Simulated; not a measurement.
# The substitutional impurity P_Si in SiC (P6_3mc) at charge +1, part 2 of 2

Aim: the structure, spin and electronic states of P_Si in SiC (P6_3mc) with charge +1. The model is a cell of 108 host atoms with 1 Si taken out and 1 P put in.

Plane-wave PAW DFT, r2SCAN and HSE06; relaxation and single points of a defect supercell at fixed charge in a uniform background.

So far: Starting point; Geometry, r2SCAN.

In doubt: a hybrid run on one k-point, which bears on gaps, levels and energies.

## 3. Geometry, HSE06

Level of this step: plane-wave PAW DFT, HSE06; relaxation of all atoms of a supercell at fixed charge in a uniform background; PAW set soft_1.

A change of functional changes the forces, most of all where a carrier localises, so the structure is relaxed again under HSE06.

qp1.hrelax/input.yaml reads:

```yaml
crystal:
  checkpoint: "../qp1.relax.run"
  host: checkpoint
total_charge: 1
basis:
  ecutwfc: 420
  xc_grid: 2
hamiltonian:
  xc: hse06
  pseudopotentials: { kind: paw, paw: { folder: soft_1 } }
kpoints:
  mp_grid: { grid: [1, 1, 1], shift: [0.25, 0.25, 0.25] }
scf:
  occupations: { method: fixed }
  max_iter: 100
output:
  forces: true
  charged_corrections:
    epsilon: [7.09, 7.09, 7.35]
    static_epsilon: [10.43, 10.43, 10.95]
    defect_position: [0.666667, 0.666667, 0.499722]
relax:
  f_tol: 0.03
  max_steps: 40
  escape_saddle: false
checkpoint:
  write: "../qp1.hrelax.run"
  compress: false
  write_wavefunctions: true
  write_every: 100000
```

Started as:

```bash
$ dft run input.yaml --threads 8 --pin off --max-ram 18841MiB --backend cpu --events-out ev --progress --plain --runs-dir out
```

Numbers of over 12 decimals in the logs are rounded to 6 here.

Log:

```text
[...]
Warning: kpoints.mp_grid.shift: disabling space-group detection — at a shift other than 0 and half a step a hybrid functional's run that is held to the crystal's symmetry can end above its lowest state, and by default nothing tells of it, so the full k-mesh [...]
crystal.checkpoint: the structure is that of <dir>, a `relax` run, at its step 6: its result, under r2scan at a charge of 1 e; 108 atoms read, 0 with a starting moment; this deck's functional is hse06; no density is read with it (checkpoint.read); [...]
exact exchange: scf.exx.singularity resolves to wigner_seitz, which cuts the screened interaction at the faces of the exchange supercell's Wigner-Seitz cell, so that each pair interacts once, at the shortest of its separations (the periodic images that this [...]
[...]
davidson cushion auto → on  (no smearing: the cushion is to keep the highest requested band from converging to the state above it; pin scf.eigensolver.cushion to override)
Crystal: 108 atoms, lattice volume = 1116.095 Å³
Basis set: ecut = 420 eV, 21747 PW (Γ), exchange–correlation on 128×128×216 points (8 copies of the dense FFT grid, shifted against one another)
Bands: 324, of which v1, the nominal top of the filled ones, is band 216 counted from 1 (215 counted from 0)
Symmetry: 1 space group operations
k-points: 1
[...]
SCF iter   1: F=—  HF=-48121.688555 eV  |F-HF|=—  |Δ(HF+E_count)|=         —  Δρ=1.39e-1  dr2=2.65e2  ethr=1.00e-1  ⟨swp⟩=6.0  Hψ=1283  notcnv=0
[...]
SCF iter  14: F=-48040.693606 eV  HF=-48040.693606 eV  |F-HF|=8.22e-9  |Δ(HF+E_count)|=   1.33e-8  Δρ=1.01e-6  dr2=1.79e-8  ethr=3.58e-11  ⟨swp⟩=5.0  Hψ=932  notcnv=0
SCF 1 converged in 14 iterations: F = -48040.693606 eV  dr2 = 1.79e-8
[...]
Exchange kernel: α = 0.2500, screened, ω = 0.2079 Å⁻¹, Wigner–Seitz truncation, v(0) = 889.3180 eV·Å³, q-mesh 1×1×1, nearest image of the exchange supercell L = 9.24 Å, pair-density grid 40×40×72, without the augmentation charges, whose exchange is taken in [...]
Frozen-core exchange: fock
[...]
SCF iter   8: F=-48075.286597 eV  HF=-48075.286605 eV  |F-HF|=7.97e-6  |Δ(HF+E_count)|=   4.72e-5  Δρ=9.81e-6  dr2=9.77e-6  ethr=1.88e-8  ⟨swp⟩=4.0  Hψ=947  notcnv=0
SCF 2 stopped early in 8 iterations: F = -48075.286597 eV  dr2 = 9.77e-6
  Residual-converged pass: ⟨swp⟩=4.0  Hψ=873  notcnv=0  max |occ|·‖R‖ = 5.8e-6 eV (tolerance 6.7e-6 eV)  dr2=9.73e-6  dr2_onsite=3.48e-8  max |Δocc| = 0.0e0
hybrid outer 1: dexx = +1.426e-1 eV, tail = 5.45e-5 eV
SCF iter   1: F=—  HF=-48075.285799 eV  |F-HF|=—  |Δ(HF+E_count)|=         —  Δρ=1.27e-5  dr2=2.40e-6  ethr=6.31e-8  ⟨swp⟩=7.0  Hψ=830  notcnv=0
[...]
SCF iter   4: F=-48075.285800 eV  HF=-48075.285800 eV  |F-HF|=2.57e-8  |Δ(HF+E_count)|=   7.10e-8  Δρ=9.14e-7  dr2=3.03e-8  ethr=6.39e-11  ⟨swp⟩=6.0  Hψ=916  notcnv=0
SCF 3 converged in 4 iterations: F = -48075.285800 eV  dr2 = 3.03e-8
[...]
hybrid outer 2: dexx = +6.138e-7 eV, tail = 6.37e-8 eV, Δε = 5.84e-4 eV (about 2.48e-5 eV left of the loop's levels), ΔF = 1.28e-3 eV/Å (tail 6.25e-4)
relax step   1: F+E_penalty+E_count = -48075.28580041 eV  Δ(F+E_penalty+E_count) = +0.000e0 eV  max|allowed force component| = 8.530e-2 eV/Å  Δτ_max = 0.0000 Å  (26 SCF iters, accepted)
[...]
relax step   2: F+E_penalty+E_count = -48075.28638264 eV  Δ(F+E_penalty+E_count) = -5.822e-4 eV  max|allowed force component| = 4.724e-2 eV/Å  Δτ_max = 0.0022 Å  (11 SCF iters, accepted)
[...]
relax step   3: F+E_penalty+E_count = -48075.28655578 eV  Δ(F+E_penalty+E_count) = -1.731e-4 eV  max|allowed force component| = 4.907e-3 eV/Å  Δτ_max = 0.0018 Å  (9 SCF iters, accepted)
hybrid SCF converged: 2 outer / 9 inner (+0 warm-up), last move |dexx| = 1.81e-9 eV, tail = 1.25e-8 eV
Stability not checked: this state was not tested for a lower state beside it, because the functional holds exact exchange (a hybrid, or Hartree-Fock), whose exchange loop this test does not read (fock_operator; see scf.lower_state_search)
Free energy (F): -48075.286556 eV
[...]
Internal energy: -48075.286556 eV  (E = F + TS)
E sigma→0 (E₀):  -48075.286556 eV
Fermi energy:    8.632063 eV
[...]
--- Forces (eV/Å), atoms counted from 1 ---
  atom   1  Si    -0.00023127    -0.00028440    -0.00083566
  atom   2  Si     0.00071234    -0.00025123    -0.00010359
  [... 26 atoms left out ...]
  atom  29  Si     0.00165855    -0.00270002    -0.00180800
  [... 20 atoms left out ...]
  atom  50  Si     0.00079211    -0.00369274    -0.00129303
  [... 2 atoms left out ...]
  atom  53  Si    -0.00455541    -0.00112634    -0.00184786
  [... 5 atoms left out ...]
  atom  59  C      0.00151276     0.00463089    -0.00055171
  [... 11 atoms left out ...]
  atom  71  C      0.00391388    -0.00215616    -0.00119298
  [... 17 atoms left out ...]
  atom  89  Si     0.00298418    -0.00014852    -0.00184356
  [... 8 atoms left out ...]
  atom  98  Si     0.00372517     0.00131381    -0.00124455
  [... 2 atoms left out ...]
  atom 101  P     -0.00009303     0.00004266     0.00061849
  [... 2 atoms left out ...]
  atom 104  C     -0.00055335     0.00037047     0.00490678
  [... 2 atoms left out ...]
  atom 107  C     -0.00340054    -0.00355019    -0.00083171
  [... 1 atom left out ...]
  max |Σ_I F_I| component: 4.13e-5 eV/Å
[...]
--- Band table (eV) ---
[...]
guard bands above this table: 30 of the run's 324 bands. The solve was not asked for them (output.publish_guard_bands: true or output.eigenvalues: true publishes all)
--- Relaxed structure (3 steps of the walk, 3 accepted, 0 SCFs on fresh bases) ---
  F+E_penalty+E_count = -48075.28655578 eV   max|allowed force component| = 4.907e-3 eV/Å
  atoms:
    - { symbol: Si, position: [0.111911, 0.222114, 0.833618] }
    - { symbol: Si, position: [0.222294, 0.111691, 0.332723] }
    [... 26 atoms left out ...]
    - { symbol: Si, position: [-0.000164, 0.665402, 0.499138] }
    [... 20 atoms left out ...]
    - { symbol: Si, position: [0.554517, 0.443217, 0.333517] }
    [... 2 atoms left out ...]
    - { symbol: Si, position: [0.331445, 0.334109, 0.499114] }
    [... 5 atoms left out ...]
    - { symbol: C, position: [0.559366, 0.452104, 0.540561] }
    [... 11 atoms left out ...]
    - { symbol: C, position: [0.559337, 0.774771, 0.540567] }
    [... 17 atoms left out ...]
    - { symbol: Si, position: [0.668666, 0.334239, 0.499138] }
    [... 8 atoms left out ...]
    - { symbol: Si, position: [0.890758, 0.779466, 0.333522] }
    [... 2 atoms left out ...]
    - { symbol: P, position: [0.666800, 0.667296, 0.500125] }
    [... 2 atoms left out ...]
    - { symbol: C, position: [0.666465, 0.667541, 0.379081] }
    [... 2 atoms left out ...]
    - { symbol: C, position: [0.882007, 0.774725, 0.540566] }
    [... 1 atom left out ...]
```

Wall time 8.2 min (8 threads of Arm Neoverse V2, shared host); peak memory 3.5 GiB.

No atom moved by 0.005 Å in the relaxation.

The largest force component ends at 0.0049 eV/Å, within the tolerance of 0.03 eV/Å. The energy fell by 0.00 eV.

Neighbours of P101 at the end:

| atom | distance (Å) |
| --- | --- |
| C71 | 1.825 |
| C59 | 1.826 |
| C107 | 1.827 |
| C104 | 1.829 |
| Si29 | 3.085 |
| Si89 | 3.085 |
| Si77 | 3.086 |
| Si65 | 3.086 |
| Si63 | 3.087 |
| Si5 | 3.087 |
| Si53 | 3.087 |
| Si98 | 3.089 |
| Si50 | 3.090 |
| Si99 | 3.091 |
| Si51 | 3.091 |
| Si62 | 3.091 |

## 4. Levels and charges at this geometry

This run also reports how far each state near the gap is spread.

qp1.hybq/input.yaml reads:

```yaml
crystal:
  checkpoint: "../qp1.hrelax.run"
  host: checkpoint
total_charge: 1
basis:
  ecutwfc: 420
  xc_grid: 2
hamiltonian:
  xc: hse06
  pseudopotentials: { kind: paw, paw: { folder: soft_1 } }
kpoints:
  mp_grid: { grid: [1, 1, 1], shift: [0.25, 0.25, 0.25] }
scf:
  occupations: { method: fixed }
  max_iter: 100
output:
  forces: true
  charged_corrections:
    epsilon: [7.09, 7.09, 7.35]
    static_epsilon: [10.43, 10.43, 10.95]
    defect_position: [0.666667, 0.666667, 0.499722]
  eigenvalues: true
  eigenstates: { localisation: true }
  populations: true
checkpoint:
  read: "../qp1.hrelax.run"
  write: "../qp1.hybq.run"
  compress: false
  write_wavefunctions: false
  write_every: 100000
```

Log:

```text
[...]
Crystal: 108 atoms, lattice volume = 1116.095 Å³
Basis set: ecut = 420 eV, 21747 PW (Γ), exchange–correlation on 128×128×216 points (8 copies of the dense FFT grid, shifted against one another)
Bands: 324, of which v1, the nominal top of the filled ones, is band 216 counted from 1 (215 counted from 0)
Symmetry: 1 space group operations
k-points: 1
[...]
Stability of the state it starts from, as read at its close in the unpolarized treatment: not read, because the functional holds exact exchange (a hybrid, or Hartree-Fock), whose exchange loop this test does not read (fock_operator)
[...]
Frozen-core exchange: fock
[...]
SCF iter   2: F=-48075.286556 eV  HF=-48075.286556 eV  |F-HF|=6.21e-9  |Δ(HF+E_count)|=  1.96e-10  Δρ=5.21e-7  dr2=7.05e-9  ethr=2.47e-12 (applied; sched 1.53e-12)  ⟨swp⟩=6.0  Hψ=928  notcnv=0
SCF 1 converged in 2 iterations: F = -48075.286556 eV  dr2 = 7.05e-9
[...]
atom 101  P     -0.00010101     0.00004605     0.00061333
[...]
atom 104  C     -0.00055601     0.00037166     0.00487453
[...]
atom 107  C     -0.00336928    -0.00353005    -0.00082399
  [... 1 atom left out ...]
  max |Σ_I F_I| component: 4.14e-5 eV/Å
[...]
F Makov-Payne    = n/a  (the rows are of the electrons' constant alone; dft place-levels tells what screens the charge)
[...]
--- Band table (eV) ---
[...]
--- Löwdin populations: 108 sites ---
  site symbol       q [e]
     0     Si      2.9521
     1     Si      2.9514
[...]
28     Si      2.9720
[...]
49     Si      2.9571
[...]
52     Si      2.9726
[...]
58      C      4.8916
[...]
70      C      4.8919
[...]
88     Si      2.9720
  [... 8 atoms left out ...]
    97     Si      2.9571
  [... 2 atoms left out ...]
   100      P      3.7157
  [... 2 atoms left out ...]
   103      C      4.9068
  [... 2 atoms left out ...]
   106      C      4.8916
  [... 1 atom left out ...]
  spilling = 0.009967 (of n_electrons = 432.000000)
[key lines of the parts left out:]
Free energy (F): -48075.286556 eV
Fermi energy:    8.632064 eV
```

The job ended after 2.2 min (8 threads; peak memory 3.8 GiB; 17 min of CPU time).

States next to the filling edge at the first k-point, on the run's own zero (eigenstates.tsv). The participation number counts the atoms that a state is spread over, of 108; bands count from 0.

| spin | band | energy (eV) | occupation | participation | largest share on | share |
| --- | --- | --- | --- | --- | --- | --- |
| both | 210 | 8.153 | 2.00 | 65.9 | C36 | 0.03 |
| both | 211 | 8.231 | 2.00 | 71.4 | C44 | 0.03 |
| both | 212 | 8.384 | 2.00 | 76.5 | C7 | 0.03 |
| both | 213 | 8.421 | 2.00 | 73.1 | C24 | 0.03 |
| both | 214 | 8.483 | 2.00 | 69.0 | C91 | 0.03 |
| both | 215 | 8.632 | 2.00 | 77.7 | C12 | 0.02 |
| both | 216 | 12.268 | 0.00 | 78.6 | P101 | 0.03 |
| both | 217 | 12.294 | 0.00 | 88.8 | P101 | 0.02 |
| both | 218 | 12.601 | 0.00 | 88.4 | Si28 | 0.02 |
| both | 219 | 12.631 | 0.00 | 81.8 | Si64 | 0.02 |
| both | 220 | 12.839 | 0.00 | 99.4 | P101 | 0.02 |

Under HSE06 at one point at (¼, ¼, ¼), the highest filled state is spread over 78 of 108 atoms, and the lowest empty one, 3.64 eV above it, is spread over 79 of 108 atoms.

Valence electrons by atom (Löwdin), nearest atoms first, with the excess over far atoms of the same element, which can also hold differences between inequivalent host sites (the log counts sites from 0):

| atom | distance from the centre (Å) | electrons | excess |
| --- | --- | --- | --- |
| P101 | 0.01 | 3.716 | - |
| C104 | 1.82 | 4.907 | -0.042 |
| C59 | 1.82 | 4.892 | -0.057 |
| C107 | 1.83 | 4.892 | -0.058 |
| C71 | 1.83 | 4.892 | -0.057 |
| Si89 | 3.08 | 2.972 | 0.011 |
| Si50 | 3.08 | 2.957 | -0.003 |
| Si29 | 3.08 | 2.972 | 0.011 |

## 5. Summary of results

```yaml
charge: +1
total_moment: none, the run has no spin polarisation
energy_gained_in_the_first_finished_relaxation_of_this_state_as_set_up: 3.78 eV, from the randomly displaced start
largest_displacement_from_the_ideal_sites_hse06: 0.07 Å, counted against the far atoms
neighbours_of_p101_hse06: C 1.82, C 1.83, C 1.83, C 1.83, Si 3.08, Si 3.08, Si 3.09, Si 3.09, Si 3.09, Si 3.09, Si 3.09, Si 3.09, Si 3.09, Si 3.09 Å
move_of_p101_off_its_site: 0.01 Å
highest_filled_state_at_the_first_k_point: spread over 78 of 108 atoms
lowest_empty_state_at_the_first_k_point: 3.64 eV above it, spread over 79 of 108 atoms
```

What this shows: At charge +1 the cell relaxes by 3.78 eV from its start (a figure that depends in part on that start) in its first finished relaxation; after the last one (HSE06) atoms stand up to 0.07 Å from the ideal sites; at the first k-point the highest filled state is spread over 78 of 108 atoms and the lowest empty one lies 3.64 eV above it. The energy fell by 3.776 eV from the randomly displaced start; against the sites as typed, C104 ends farthest off, by 0.06 Å, once the mean shift is taken out. What this leaves open: one k-point off the zone centre stands for the whole zone.

[Logs are printed without paths, hosts, clocks, repeated set-up lines and the standing remarks that a program may print on its own settings, such as how far it seeks lower states.]

[Hosts, paths, dates, database ids (printed as entryN), source tags and the programs' standing remarks are cut or masked in the printed files.]

[A defect's name tells the site on which it was built; relaxed atoms can leave that site.]

[For some hosts the program warned that the k-mesh of the response run may be too coarse for force constants and the static dielectric constant; such warnings are not shown here.]
